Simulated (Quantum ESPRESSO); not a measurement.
# EuAl2Ge2: parallel moments in the primitive cell, part 2 of 2

Does EuAl2Ge2 keep a moment from a parallel start?

Quantum ESPRESSO 7.5; PBE; plane waves with SSSP 1.3 efficiency PBE potentials, no spin-orbit coupling.

So far, absolute magnetization (μB): step 2 (run 1, typed as ferro +) 7.05.

**3. Run 2 (no spin polarisation)**

File pw.in:

```
&CONTROL
  calculation = 'scf'
  prefix = 'pwscf'
  outdir = './tmp'
  pseudo_dir = './pseudo'
  disk_io = 'nowf'
  tprnfor = .true.
  tstress = .true.
/
&SYSTEM
  ibrav = 0
  nat = 5
  ntyp = 3
  ecutwfc = 50
  ecutrho = 400
  nbnd = 35
  occupations = 'smearing'
  smearing = 'fd'
  degauss = 0.00734986
/
&ELECTRONS
  conv_thr = 1d-08
  electron_maxstep = 150
  mixing_beta = 0.3
/
ATOMIC_SPECIES
Eu    151.9640 Eu.paw.z_17.atompaw.wentzcovitch.v1.2.upf
Al     26.9815 Al.pbe-n-kjpaw_psl.1.0.0.UPF
Ge     72.6300 ge_pbe_v1.4.uspp.F.UPF
CELL_PARAMETERS bohr
   7.9633058892    0.0000000000    0.0000000000
  -3.9816529446    6.8964251980    0.0000000000
   0.0000000000    0.0000000000   13.8327952323
ATOMIC_POSITIONS crystal
Eu      0.0000000000    0.0000000000    0.0000000000
Al      0.3333333333    0.6666666667    0.6383000000
Al      0.6666666667    0.3333333333    0.3617000000
Ge      0.3333333333    0.6666666667    0.2684000000
Ge      0.6666666667    0.3333333333    0.7316000000
K_POINTS automatic
8 8 4 0 0 0
```

On the command line:

```bash
$ OMP_NUM_THREADS=1 mpirun -n 4 pw.x -nk 4 -in pw.in > pw.out
```

Output:

```text
[banner, memory and clock lines left out]
Program PWSCF v.7.5 starts

     file Eu.paw.z_17.atompaw.wentzcovitch.v1.2.upf: wavefunction(s)  6S 0P 5D 0D 4F 0F renormalized
     file Al.pbe-n-kjpaw_psl.1.0.0.UPF: wavefunction(s)  3S 3P renormalized
     Message from routine setup:
     using ibrav=0 with symmetry is DISCOURAGED, use correct ibrav instead

     bravais-lattice index     =            0
     lattice parameter (alat)  =       7.9633  a.u.
     unit-cell volume          =     759.6742 (a.u.)^3
     number of atoms/cell      =            5
     number of atomic types    =            3
     number of electrons       =        51.00
     number of Kohn-Sham states=           35
     kinetic-energy cutoff     =      50.0000  Ry
     charge density cutoff     =     400.0000  Ry
     scf convergence threshold =      1.0E-08
     mixing beta               =       0.3000
     number of iterations used =            8  plain     mixing
     Exchange-correlation=  SLA  PW   PBX  PBC
                           (   1   4   3   4   0   0   0)

     celldm(1)=   7.963306  celldm(2)=   0.000000  celldm(3)=   0.000000
     celldm(4)=   0.000000  celldm(5)=   0.000000  celldm(6)=   0.000000

     crystal axes: (cart. coord. in units of alat)
               a(1) = (   1.000000   0.000000   0.000000 )
               a(2) = (  -0.500000   0.866025   0.000000 )
               a(3) = (   0.000000   0.000000   1.737067 )

     reciprocal axes: (cart. coord. in units 2 pi/alat)
               b(1) = (  1.000000  0.577350 -0.000000 )
               b(2) = (  0.000000  1.154701  0.000000 )
               b(3) = (  0.000000 -0.000000  0.575683 )

     PseudoPot. # 1 for Eu read from file:
     Eu.paw.z_17.atompaw.wentzcovitch.v1.2.upf
     Pseudo is Projector augmented-wave + core cor, Zval = 17.0

     PseudoPot. # 2 for Al read from file:
     Al.pbe-n-kjpaw_psl.1.0.0.UPF
     Pseudo is Projector augmented-wave + core cor, Zval =  3.0

     PseudoPot. # 3 for Ge read from file:
     ge_pbe_v1.4.uspp.F.UPF
     Pseudo is Ultrasoft + core correction, Zval = 14.0

     atomic species   valence    mass     pseudopotential
     Eu               17.00   151.96400     Eu( 1.00)
     Al                3.00    26.98150     Al( 1.00)
     Ge               14.00    72.63000     Ge( 1.00)

     12 Sym. Ops., with inversion, found

   Cartesian axes

     site n.     atom                  positions (alat units)
         1        Eu     tau(   1) = (   0.0000000   0.0000000   0.0000000  )
         2        Al     tau(   2) = (  -0.0000000   0.5773503   1.1087698  )
         3        Al     tau(   3) = (   0.5000000   0.2886751   0.6282971  )
         4        Ge     tau(   4) = (  -0.0000000   0.5773503   0.4662288  )
         5        Ge     tau(   5) = (   0.5000000   0.2886751   1.2708382  )

     number of k points=    35  Fermi-Dirac smearing, width (Ry)=  0.0073
                       cart. coord. in units 2pi/alat
        k(    1) = (   0.0000000   0.0000000   0.0000000), wk =   0.0078125
        k(    2) = (   0.0000000   0.0000000   0.1439208), wk =   0.0156250
        k(    3) = (   0.0000000   0.0000000  -0.2878415), wk =   0.0078125
        k(    4) = (   0.0000000   0.1443376   0.0000000), wk =   0.0468750
        k(    5) = (   0.0000000   0.1443376   0.1439208), wk =   0.0468750
        [... 30 further k-points ...]

     Dense  grid:   102635 G-vectors     FFT dimensions: (  54,  54,  90)

     Smooth grid:    36153 G-vectors     FFT dimensions: (  36,  36,  64)

     Initial potential from superposition of free atoms

     starting charge      50.9890, renormalised to      51.0000
     Starting wfcs are   58 randomized atomic wfcs
     Checking if some PAW data can be deallocated...

     Self-consistent Calculation

     iteration #  1     ecut=    50.00 Ry     beta= 0.30
     Davidson diagonalization with overlap
     ethr =  1.00E-02,  avg # of iterations =  2.2

     total energy              =   -1140.99490347 Ry
     estimated scf accuracy    <      11.67901036 Ry

     iteration #  2     ecut=    50.00 Ry     beta= 0.30
     Davidson diagonalization with overlap
     ethr =  1.00E-02,  avg # of iterations =  5.9

     total energy              =   -1150.44073780 Ry
     estimated scf accuracy    <      61.93802072 Ry

     [... further iterations left out ...]

     iteration # 26     ecut=    50.00 Ry     beta= 0.30
     Davidson diagonalization with overlap
     ethr =  1.87E-10,  avg # of iterations =  2.0

     total energy              =   -1148.52159135 Ry
     estimated scf accuracy    <       0.00000001 Ry

     iteration # 27     ecut=    50.00 Ry     beta= 0.30
     Davidson diagonalization with overlap
     ethr =  2.46E-11,  avg # of iterations =  2.1

     End of self-consistent calculation

     [... lines left out ...]
     the Fermi energy is     9.2904 ev

!    total energy              =   -1148.52159135 Ry
     estimated scf accuracy    <          2.5E-09 Ry
     smearing contrib. (-TS)   =      -0.06554847 Ry
     internal energy E=F+TS    =   -1148.45604288 Ry

     The total energy is F=E-TS. E is the sum of the following terms:
     one-electron contribution =    -394.19803338 Ry
     hartree contribution      =     238.75477444 Ry
     xc contribution           =    -141.97235617 Ry
     ewald contribution        =    -324.05511814 Ry
     one-center paw contrib.   =    -526.98530963 Ry

     convergence has been achieved in  27 iterations

     Forces acting on atoms (cartesian axes, Ry/au):

     atom    1 type  1   force =    -0.00000000    0.00000000    0.00000000
     atom    2 type  2   force =     0.00000000    0.00000000   -0.00769643
     atom    3 type  2   force =     0.00000000    0.00000000    0.00769643
     atom    4 type  3   force =     0.00000000    0.00000000   -0.01056811
     atom    5 type  3   force =     0.00000000    0.00000000    0.01056811

     Total force =     0.018489     Total SCF correction =     0.000231

     Computing stress (Cartesian axis) and pressure

          total   stress  (Ry/bohr**3)                   (kbar)     P=      -20.57
  -0.00002240  -0.00000000   0.00000000           -3.30       -0.00        0.00
  -0.00000000  -0.00002240  -0.00000000           -0.00       -3.30       -0.00
   0.00000000  -0.00000000  -0.00037473            0.00       -0.00      -55.13
```

Run time: 2.3 min. Hardware: 4 MPI ranks of Intel Xeon Platinum 8488C (Sapphire Rapids), shared host; peak memory 1.4 GiB; 9.1 min of CPU time.

This step gave:

```
smearing term TS : 0.8918 eV
pressure         : -2.057 GPa
final state      : non-magnetic (no spin polarisation)
```

**4. Ranking**

An order is kept where moments of 0.15 μB or more survive with the typed signs; meshes match where a doubled cell samples the same k points as the first cell.

Orders:

```tsv
start	final state	typed order kept	energy over the lowest (meV a seeded atom)	largest site moment (μB)	net moment (μB a cell of the first run)	mesh matched	CPU time (s)
ferro +	ferromagnetic	yes	0	6.684	6.849	yes	749
no spin polarisation	non-magnetic	-	6640	0	0	yes	548.6
```

**5. Results**

```
state found           : ferromagnetic (from ferro +)
largest site moment   : 6.68 μB
state without moments : 6640 meV a seeded atom higher
```

What this shows: No opposed start was run, so this says nothing of the order that the crystal takes. The 4f shell is half filled, so the spin-only picture is fair. Without a U the 4f states are treated as itinerant, which they seldom are. Energies are free energies at an electronic temperature of 1160 K, which lowers moments and differences where the moments are itinerant.

[Logs and program files are shortened in this print: banners, set-up blocks, solver, clock and traceback lines can be left out without a mark of their own.]

[Logs are printed without paths, hosts, clocks, repeated set-up lines and the standing remarks that a program may print on its own settings, such as how far it seeks lower states.]

[Hosts, paths, dates, database ids (printed as entryN), source tags and the programs' standing remarks are cut or masked in the printed files.]

[Where a cell is said to come from a database of computed structures, the database is the Materials Project.]
